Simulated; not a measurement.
# Collinear magnetic orders of La2MgIrO6, part 2 of 3

Aim: find out whether La2MgIrO6 carries moments, and which collinear order costs least.

Plane-wave spin-polarised DFT; first run at PBEsol with U = 2 eV on Ir d; each input names its own settings.

So far, largest site moment (μB): step 2 (order 1, typed as ferro ++) 0.439.

## (3) Order 2, typed as antiferro q=(1/2,0,0) +−+−

Level of this step: PBEsol with U = 2 eV on Ir d; plane-wave spin-polarised DFT, collinear, default PAW files, self-consistent single point.

Wavevectors q are in fractions of the reciprocal vectors of the first cell as typed.

Opposed moments come next; the k mesh has the same density, so that energies compare.

To compare like with like, the orbital state of the lowest run so far is carried over.

This order needs a doubled cell of 40 atoms.

input.yaml reads:

```yaml
crystal:
  lattice:
    - [11.196822, 0.0, 0.0]
    - [0.0, 5.717538, 0.0]
    - [-5.588133, 0.0, 7.963727]
  atoms:
    - { symbol: La, position: [0.3691315, 0.548562, 0.249218] }
    - { symbol: La, position: [0.8691315, 0.548562, 0.249218] }
    - { symbol: La, position: [0.1308685, 0.048562, 0.250782] }
    - { symbol: La, position: [0.6308685, 0.048562, 0.250782] }
    - { symbol: La, position: [0.3691315, 0.951438, 0.749218] }
    - { symbol: La, position: [0.8691315, 0.951438, 0.749218] }
    - { symbol: La, position: [0.1308685, 0.451438, 0.750782] }
    - { symbol: La, position: [0.6308685, 0.451438, 0.750782] }
    - { symbol: Mg, position: [0.25, 0.5, 0.5] }
    - { symbol: Mg, position: [0.75, 0.5, 0.5] }
    - { symbol: Mg, position: [0.25, 0.0, 0.0] }
    - { symbol: Mg, position: [0.75, 0.0, 0.0] }
    - { symbol: Ir, position: [0.0, 0.5, 0.0], spin: 1.0 }
    - { symbol: Ir, position: [0.5, 0.5, 0.0], spin: -1.0 }
    - { symbol: Ir, position: [0.0, 0.0, 0.5], spin: 1.0 }
    - { symbol: Ir, position: [0.5, 0.0, 0.5], spin: -1.0 }
    - { symbol: O, position: [0.41955, 0.522922, 0.751896] }
    - { symbol: O, position: [0.91955, 0.522922, 0.751896] }
    - { symbol: O, position: [0.08045, 0.022922, 0.748104] }
    - { symbol: O, position: [0.58045, 0.022922, 0.748104] }
    - { symbol: O, position: [0.08045, 0.477078, 0.248104] }
    - { symbol: O, position: [0.58045, 0.477078, 0.248104] }
    - { symbol: O, position: [0.41955, 0.977078, 0.251896] }
    - { symbol: O, position: [0.91955, 0.977078, 0.251896] }
    - { symbol: O, position: [0.330604, 0.794263, 0.452981] }
    - { symbol: O, position: [0.830604, 0.794263, 0.452981] }
    - { symbol: O, position: [0.169396, 0.294263, 0.047019] }
    - { symbol: O, position: [0.669396, 0.294263, 0.047019] }
    - { symbol: O, position: [0.169396, 0.205737, 0.547019] }
    - { symbol: O, position: [0.669396, 0.205737, 0.547019] }
    - { symbol: O, position: [0.330604, 0.705737, 0.952981] }
    - { symbol: O, position: [0.830604, 0.705737, 0.952981] }
    - { symbol: O, position: [0.3753535, 0.210995, 0.952818] }
    - { symbol: O, position: [0.8753535, 0.210995, 0.952818] }
    - { symbol: O, position: [0.1246465, 0.710995, 0.547182] }
    - { symbol: O, position: [0.6246465, 0.710995, 0.547182] }
    - { symbol: O, position: [0.1246465, 0.789005, 0.047182] }
    - { symbol: O, position: [0.6246465, 0.789005, 0.047182] }
    - { symbol: O, position: [0.3753535, 0.289005, 0.452818] }
    - { symbol: O, position: [0.8753535, 0.289005, 0.452818] }
magnetization:
  spin_polarized: true
kpoints:
  mp_grid: { grid: [3, 6, 4] }
hamiltonian:
  xc: pbesol
  hubbard:
    occupation_matrices:
      a6_more:
        matrix:
          - [0.5469, -0.1977, -0.0409, -0.0237, -0.0169]
          - [-0.1977, 0.8936, -0.014, -0.007, -0.0156]
          - [-0.0409, -0.014, 0.9453, -0.0356, 0.1154]
          - [-0.0237, -0.007, -0.0356, 0.9216, 0.1585]
          - [-0.0169, -0.0156, 0.1154, 0.1585, 0.5401]
      a6_less:
        matrix:
          - [0.4816, -0.0869, 0.06, -0.0668, -0.0093]
          - [-0.0869, 0.6382, -0.2202, 0.0748, -0.037]
          - [0.06, -0.2202, 0.7374, 0.0461, 0.0999]
          - [-0.0668, 0.0748, 0.0461, 0.8703, 0.1656]
          - [-0.0093, -0.037, 0.0999, 0.1656, 0.5242]
      a7_more:
        matrix:
          - [0.5469, -0.1977, 0.0409, -0.0237, 0.0169]
          - [-0.1977, 0.8936, 0.014, -0.007, 0.0156]
          - [0.0409, 0.014, 0.9453, 0.0356, 0.1154]
          - [-0.0237, -0.007, 0.0356, 0.9216, -0.1585]
          - [0.0169, 0.0156, 0.1154, -0.1585, 0.5401]
      a7_less:
        matrix:
          - [0.4816, -0.0869, -0.06, -0.0668, 0.0093]
          - [-0.0869, 0.6382, 0.2202, 0.0748, 0.037]
          - [-0.06, 0.2202, 0.7374, -0.0461, 0.0999]
          - [-0.0668, 0.0748, -0.0461, 0.8703, -0.1656]
          - [0.0093, 0.037, 0.0999, -0.1656, 0.5242]
    sites:
      - { site: 12, l: d, u_eff: 2.0, starting_ns: [{ spin: up, occupation_matrix: a6_more }, { spin: down, occupation_matrix: a6_less }] }
      - { site: 13, l: d, u_eff: 2.0, starting_ns: [{ spin: up, occupation_matrix: a6_less }, { spin: down, occupation_matrix: a6_more }] }
      - { site: 14, l: d, u_eff: 2.0, starting_ns: [{ spin: up, occupation_matrix: a7_more }, { spin: down, occupation_matrix: a7_less }] }
      - { site: 15, l: d, u_eff: 2.0, starting_ns: [{ spin: up, occupation_matrix: a7_less }, { spin: down, occupation_matrix: a7_more }] }
    projectors: ortho-atomic
scf:
  occupations: { method: fermi_dirac, width: 0.02 }
  lower_state_search: "off"
checkpoint:
  write: ground.run
  compress: false
  write_wavefunctions: false
  write_every: 100000
```

Started as:

```console
dft run input.yaml --threads 32 --pin off --max-ram 92160MiB --backend cuda --events-out ev --progress --plain --runs-dir out --max-vram 78GiB
```

Numbers of over 12 decimals in the logs are rounded to 6 here.

What it wrote:

```text
[...]
Crystal: 40 atoms, lattice volume = 509.824 Å³
Basis set: ecut = 420 eV, 9957 PW (Γ)
Bands: 212, of which v1, the nominal top of the filled ones, is band 170 counted from 1 (169 counted from 0)
Symmetry: 4 space group operations
[...]
k-points: 28 of 72
[...]
Starting moments: Σ|m| = 4 μB on 4 of 40 sites
Starting magnetic order: antiferromagnet; a translation exchanges its spin sublattices: spin-degenerate at every k-point
[...]
the translation (0.5, 0, 0) carries every atom to within crystal.symmetry.tolerance of an atom of its element with the starting moment reversed, but both spin channels are solved: the dense algebra is the device's
SCF iter   1: F=—  HF=-117639.643713 eV  |F-HF|=—  |Δ(HF+E_count)|=         —  Δρ=4.72e-2 (↑4.72e-2 ↓4.72e-2)  dr2=5.67e1  dr2_m=9.69e-1  M=0.000 μB ∫|m|=4.060 μB  β_m=0.30  ethr=3.10e-3  ⟨swp⟩=4.0  Hψ=38344  notcnv=0
[...]
SCF iter   2: F=—  HF=-117632.389565 eV  |F-HF|=—  |Δ(HF+E_count)|=    7.25e0  Δρ=2.76e-2 (↑2.76e-2 ↓2.76e-2)  dr2=1.08e1  dr2_m=5.76e-1  M=0.000 μB ∫|m|=3.973 μB  β_m=0.30  ethr=3.10e-3  ⟨swp⟩=4.6  Hψ=26995  notcnv=0  defer=136
[...]
SCF iter   7: F=—  HF=-117630.552277 eV  |F-HF|=—  |Δ(HF+E_count)|=   7.15e-3  Δρ=5.88e-4 (↑5.88e-4 ↓5.88e-4)  dr2=2.35e-3  dr2_m=9.59e-4  M=-0.000 μB ∫|m|=3.897 μB  β_m=0.30  ethr=6.09e-6  ⟨swp⟩=2.2  Hψ=19901  notcnv=0  defer=1941
[...]
SCF iter  12: F=—  HF=-117630.557141 eV  |F-HF|=—  |Δ(HF+E_count)|=   2.88e-5  Δρ=5.45e-5 (↑5.45e-5 ↓5.45e-5)  dr2=1.18e-5  dr2_m=7.22e-6  M=-0.000 μB ∫|m|=3.901 μB  β_m=0.95  ethr=4.91e-9  ⟨swp⟩=2.0  Hψ=19609  notcnv=0  defer=1939
[...]
SCF iter  19: F=—  HF=-117630.557255 eV  |F-HF|=—  |Δ(HF+E_count)|=   2.77e-6  Δρ=7.71e-6 (↑7.71e-6 ↓7.04e-6)  dr2=5.87e-7  dr2_m=7.68e-8  M=-0.000 μB ∫|m|=3.899 μB  β_m=1.00  ethr=1.81e-10  ⟨swp⟩=3.0  Hψ=26166  notcnv=0  defer=1938
[...]
SCF iter  21: F=-117630.557256 eV  HF=-117630.557256 eV  |F-HF|=6.20e-9  |Δ(HF+E_count)|=   5.92e-8  Δρ=1.19e-6 (↑1.19e-6 ↓1.18e-6)  dr2=1.70e-8  dr2_m=1.99e-9  M=-0.000 μB ∫|m|=3.899 μB  ethr=2.94e-11  ⟨swp⟩=2.0  Hψ=31249  notcnv=0
SCF 1 converged in 21 iterations: F = -117630.557256 eV  dr2 = 1.70e-8
[...]
SCF converged after 21 iterations
Magnetization: -0.0000 μB (170.0000 up, 170.0000 down)
Absolute magnetization: 3.9146 μB (∫|ρ↑−ρ↓|, with the PAW one-centre terms)
[...]
Per-site moments (μB) at R_I (Å): [(-0.00169523, 0.993006), (0.00169522, 0.993006), (0.00169522, 0.993006), (-0.00169523, 0.993006), (-0.00169523, 0.993006), (0.00169522, 0.993006), (0.00169522, 0.993006), (-0.00169523, 0.993006), (3.962167621442969e-9, 0.853607), (3.9621676712883325e-9, 0.853607), (3.962167522966765e-9, 0.853607), (3.9621676657051305e-9, 0.853607), (0.421135, 0.840629), (-0.421135, 0.840629), (0.421135, 0.840629 [...]
Free energy (F): -117630.557256 eV
[...]
Internal energy: -117630.557082 eV  (E = F + TS)
E sigma→0 (E₀):  -117630.557169 eV
Entropy (-TS):   -0.000174 eV (-0.004 meV/atom)
Fermi energy:    11.973230 eV
[...]
--- Specified on-site occupations, and those of the state reported ---
  electrons in the specified blocks: 28.3968 specified, 28.3926 found
  site 15 (l=d) ↑: largest change of an orbital's occupation 0.0215; electrons 3.2517 specified, 3.2623 found; spectral distance 0.0173
[...]
site 14 (l=d) ↓: largest change of an orbital's occupation 0.0215; electrons 3.2517 specified, 3.2623 found; spectral distance 0.0173
[...]
Occupation matrices written to <dir>
```

Wall time 6.1 s (1 × NVIDIA GB200 with 32 threads of Arm Neoverse V2, shared host); peak memory 2.4 GiB; 97 s of CPU time.

Site moment by element, in μB:

| element | atoms | mean | spread (r.m.s.) | least | largest |
| --- | --- | --- | --- | --- | --- |
| La | 8 | 0.000 | 0.002 | -0.002 | 0.002 |
| Mg | 4 | 0.000 | 0.000 | 0.000 | 0.000 |
| Ir | 4 | 0.000 | 0.421 | -0.421 | 0.421 |
| O | 24 | 0.000 | 0.053 | -0.071 | 0.071 |

The atoms farthest from the mean of their element:

| atom | x, y, z (Å) | site moment (μB) |
| --- | --- | --- |
| Ir13 | 0.00, 2.86, 0.00 | 0.421 |
| Ir14 | 5.60, 2.86, 0.00 | -0.421 |
| Ir15 | -2.79, 0.00, 3.98 | 0.421 |
| Ir16 | 2.80, 0.00, 3.98 | -0.421 |
| O38 | 6.73, 4.51, 0.38 | -0.071 |
| O39 | 1.67, 1.65, 3.61 | -0.071 |
| O36 | 3.94, 4.07, 4.36 | -0.071 |
| O33 | -1.12, 1.21, 7.59 | -0.071 |

The run ends antiferromagnetic, with moments up to 0.421 μB, 0.453 meV an atom above the first run in free energy.

## (4) Start 3: antiferro q=(0,0,1/2) +−+−

The density is converged from the given moments; the state reached depends on that start.

The shells start from the occupation matrices of the lowest run so far, in the hope that the orders share one orbital state.

This order needs a doubled cell of 40 atoms.

This run holds the same structure in another cell (a 11.197 → 5.598 Å, c 9.729 → 19.457 Å).

input.yaml, the sections that differ from step 3:

```yaml
crystal:
  lattice:
    - [5.598411, 0.0, 0.0]
    - [0.0, 5.717538, 0.0]
    - [-11.176266, 0.0, 15.927454]
  atoms:
    - { symbol: La, position: [0.738263, 0.548562, 0.124609] }
    - { symbol: La, position: [0.738263, 0.548562, 0.624609] }
    - { symbol: La, position: [0.261737, 0.048562, 0.125391] }
    - { symbol: La, position: [0.261737, 0.048562, 0.625391] }
    - { symbol: La, position: [0.738263, 0.951438, 0.374609] }
    - { symbol: La, position: [0.738263, 0.951438, 0.874609] }
    - { symbol: La, position: [0.261737, 0.451438, 0.375391] }
    - { symbol: La, position: [0.261737, 0.451438, 0.875391] }
    - { symbol: Mg, position: [0.5, 0.5, 0.25] }
    - { symbol: Mg, position: [0.5, 0.5, 0.75] }
    - { symbol: Mg, position: [0.5, 0.0, 0.0] }
    - { symbol: Mg, position: [0.5, 0.0, 0.5] }
    - { symbol: Ir, position: [0.0, 0.5, 0.0], spin: 1.0 }
    - { symbol: Ir, position: [0.0, 0.5, 0.5], spin: -1.0 }
    - { symbol: Ir, position: [0.0, 0.0, 0.25], spin: 1.0 }
    - { symbol: Ir, position: [0.0, 0.0, 0.75], spin: -1.0 }
    - { symbol: O, position: [0.8391, 0.522922, 0.375948] }
    - { symbol: O, position: [0.8391, 0.522922, 0.875948] }
    - { symbol: O, position: [0.1609, 0.022922, 0.374052] }
    - { symbol: O, position: [0.1609, 0.022922, 0.874052] }
    - { symbol: O, position: [0.1609, 0.477078, 0.124052] }
    - { symbol: O, position: [0.1609, 0.477078, 0.624052] }
    - { symbol: O, position: [0.8391, 0.977078, 0.125948] }
    - { symbol: O, position: [0.8391, 0.977078, 0.625948] }
    - { symbol: O, position: [0.661208, 0.794263, 0.2264905] }
    - { symbol: O, position: [0.661208, 0.794263, 0.7264905] }
    - { symbol: O, position: [0.338792, 0.294263, 0.0235095] }
    - { symbol: O, position: [0.338792, 0.294263, 0.5235095] }
    - { symbol: O, position: [0.338792, 0.205737, 0.2735095] }
    - { symbol: O, position: [0.338792, 0.205737, 0.7735095] }
    - { symbol: O, position: [0.661208, 0.705737, 0.4764905] }
    - { symbol: O, position: [0.661208, 0.705737, 0.9764905] }
    - { symbol: O, position: [0.750707, 0.210995, 0.476409] }
    - { symbol: O, position: [0.750707, 0.210995, 0.976409] }
    - { symbol: O, position: [0.249293, 0.710995, 0.273591] }
    - { symbol: O, position: [0.249293, 0.710995, 0.773591] }
    - { symbol: O, position: [0.249293, 0.789005, 0.023591] }
    - { symbol: O, position: [0.249293, 0.789005, 0.523591] }
    - { symbol: O, position: [0.750707, 0.289005, 0.226409] }
    - { symbol: O, position: [0.750707, 0.289005, 0.726409] }
kpoints:
  mp_grid: { grid: [6, 6, 2] }
# magnetization, hamiltonian, scf, checkpoint: as in step 3
```

What it wrote:

```text
[...]
Crystal: 40 atoms, lattice volume = 509.824 Å³
Basis set: ecut = 420 eV, 9987 PW (Γ)
Bands: 212, of which v1, the nominal top of the filled ones, is band 170 counted from 1 (169 counted from 0)
Symmetry: 2 space group operations
[...]
k-points: 32 of 72 (time reversal used)
[...]
Free energy (F): -117630.566634 eV
[...]
Internal energy: -117630.566466 eV  (E = F + TS)
E sigma→0 (E₀):  -117630.566550 eV
Entropy (-TS):   -0.000168 eV (-0.004 meV/atom)
Fermi energy:    12.011640 eV
[...]
--- Specified on-site occupations, and those of the state reported ---
  electrons in the specified blocks: 28.3968 specified, 28.3965 found
[...]
Occupation matrices written to <dir>
[key lines of the parts left out:]
SCF converged after 20 iterations
Magnetization: 0.0000 μB (170.0000 up, 170.0000 down)
```

The job ended after 7.2 s (1 × NVIDIA GB200 with 32 threads; peak memory 2.7 GiB).

Site moment by element, in μB:

| element | atoms | mean | spread (r.m.s.) | least | largest |
| --- | --- | --- | --- | --- | --- |
| La | 8 | 0.000 | 0.002 | -0.002 | 0.002 |
| Mg | 4 | 0.000 | 0.000 | 0.000 | 0.000 |
| Ir | 4 | 0.000 | 0.425 | -0.425 | 0.425 |
| O | 24 | 0.000 | 0.054 | -0.071 | 0.071 |

The atoms farthest from the mean of their element:

| atom | x, y, z (Å) | site moment (μB) |
| --- | --- | --- |
| Ir13 | 0.00, 2.86, 0.00 | 0.425 |
| Ir14 | -5.59, 2.86, 7.96 | -0.425 |
| Ir15 | -2.79, 0.00, 3.98 | 0.425 |
| Ir16 | -8.38, 0.00, 11.95 | -0.425 |
| O36 | -7.25, 4.07, 12.32 | -0.071 |
| O33 | -1.12, 1.21, 7.59 | -0.071 |
| O35 | -1.66, 4.07, 4.36 | 0.071 |
| O34 | -6.71, 1.21, 15.55 | 0.071 |

The run ends antiferromagnetic, with moments up to 0.425 μB, 0.218 meV an atom above the first run in free energy.

## (5) Run 4 (antiferro q=(0,1/2,0) +−+−)

To compare like with like, the orbital state of the lowest run so far is carried over.

The cell is doubled to 40 atoms to hold this order.

This run holds the same structure in another cell (b 5.718 → 11.435 Å, c 19.457 → 9.729 Å).

input.yaml, the sections that differ from step 4:

```yaml
crystal:
  lattice:
    - [5.598411, 0.0, 0.0]
    - [0.0, 11.435076, 0.0]
    - [-5.588133, 0.0, 7.963727]
  atoms:
    - { symbol: La, position: [0.738263, 0.274281, 0.249218] }
    - { symbol: La, position: [0.738263, 0.774281, 0.249218] }
    - { symbol: La, position: [0.261737, 0.024281, 0.250782] }
    - { symbol: La, position: [0.261737, 0.524281, 0.250782] }
    - { symbol: La, position: [0.738263, 0.475719, 0.749218] }
    - { symbol: La, position: [0.738263, 0.975719, 0.749218] }
    - { symbol: La, position: [0.261737, 0.225719, 0.750782] }
    - { symbol: La, position: [0.261737, 0.725719, 0.750782] }
    - { symbol: Mg, position: [0.5, 0.25, 0.5] }
    - { symbol: Mg, position: [0.5, 0.75, 0.5] }
    - { symbol: Mg, position: [0.5, 0.0, 0.0] }
    - { symbol: Mg, position: [0.5, 0.5, 0.0] }
    - { symbol: Ir, position: [0.0, 0.25, 0.0], spin: 1.0 }
    - { symbol: Ir, position: [0.0, 0.75, 0.0], spin: -1.0 }
    - { symbol: Ir, position: [0.0, 0.0, 0.5], spin: 1.0 }
    - { symbol: Ir, position: [0.0, 0.5, 0.5], spin: -1.0 }
    - { symbol: O, position: [0.8391, 0.261461, 0.751896] }
    - { symbol: O, position: [0.8391, 0.761461, 0.751896] }
    - { symbol: O, position: [0.1609, 0.011461, 0.748104] }
    - { symbol: O, position: [0.1609, 0.511461, 0.748104] }
    - { symbol: O, position: [0.1609, 0.238539, 0.248104] }
    - { symbol: O, position: [0.1609, 0.738539, 0.248104] }
    - { symbol: O, position: [0.8391, 0.488539, 0.251896] }
    - { symbol: O, position: [0.8391, 0.988539, 0.251896] }
    - { symbol: O, position: [0.661208, 0.3971315, 0.452981] }
    - { symbol: O, position: [0.661208, 0.8971315, 0.452981] }
    - { symbol: O, position: [0.338792, 0.1471315, 0.047019] }
    - { symbol: O, position: [0.338792, 0.6471315, 0.047019] }
    - { symbol: O, position: [0.338792, 0.1028685, 0.547019] }
    - { symbol: O, position: [0.338792, 0.6028685, 0.547019] }
    - { symbol: O, position: [0.661208, 0.3528685, 0.952981] }
    - { symbol: O, position: [0.661208, 0.8528685, 0.952981] }
    - { symbol: O, position: [0.750707, 0.1054975, 0.952818] }
    - { symbol: O, position: [0.750707, 0.6054975, 0.952818] }
    - { symbol: O, position: [0.249293, 0.3554975, 0.547182] }
    - { symbol: O, position: [0.249293, 0.8554975, 0.547182] }
    - { symbol: O, position: [0.249293, 0.3945025, 0.047182] }
    - { symbol: O, position: [0.249293, 0.8945025, 0.047182] }
    - { symbol: O, position: [0.750707, 0.1445025, 0.452818] }
    - { symbol: O, position: [0.750707, 0.6445025, 0.452818] }
kpoints:
  mp_grid: { grid: [6, 3, 4] }
# magnetization, hamiltonian, scf, checkpoint: as in step 4
```

What it wrote:

```text
[...]
Crystal: 40 atoms, lattice volume = 509.824 Å³
Basis set: ecut = 420 eV, 9961 PW (Γ)
Bands: 212, of which v1, the nominal top of the filled ones, is band 170 counted from 1 (169 counted from 0)
Symmetry: 2 space group operations
[...]
k-points: 28 of 72 (time reversal used)
[...]
Free energy (F): -117630.564461 eV
[...]
Internal energy: -117630.564426 eV  (E = F + TS)
E sigma→0 (E₀):  -117630.564444 eV
Entropy (-TS):   -0.000035 eV (-0.001 meV/atom)
Fermi energy:    12.030396 eV
[...]
--- Specified on-site occupations, and those of the state reported ---
  electrons in the specified blocks: 28.3968 specified, 28.3976 found
[...]
Occupation matrices written to <dir>
[key lines of the parts left out:]
SCF converged after 22 iterations
Magnetization: -0.0000 μB (170.0000 up, 170.0000 down)
```

The job ended after 6.9 s (1 × NVIDIA GB200 with 32 threads; peak memory 2.5 GiB; 94 s of CPU time).

The run ends antiferromagnetic, with moments up to 0.411 μB, 0.273 meV an atom above the first run in free energy.

[end of part 2 of 3]

[Logs and program files are shortened in this print: banners, set-up blocks, solver, clock and traceback lines can be left out without a mark of their own.]

[Logs are printed without paths, hosts, clocks, repeated set-up lines and the standing remarks that a program may print on its own settings, such as how far it seeks lower states.]

[Hosts, paths, dates, database ids (printed as entryN), source tags and the programs' standing remarks are cut or masked in the printed files.]

[Where a cell is said to come from a database of computed structures, the database is the Materials Project.]
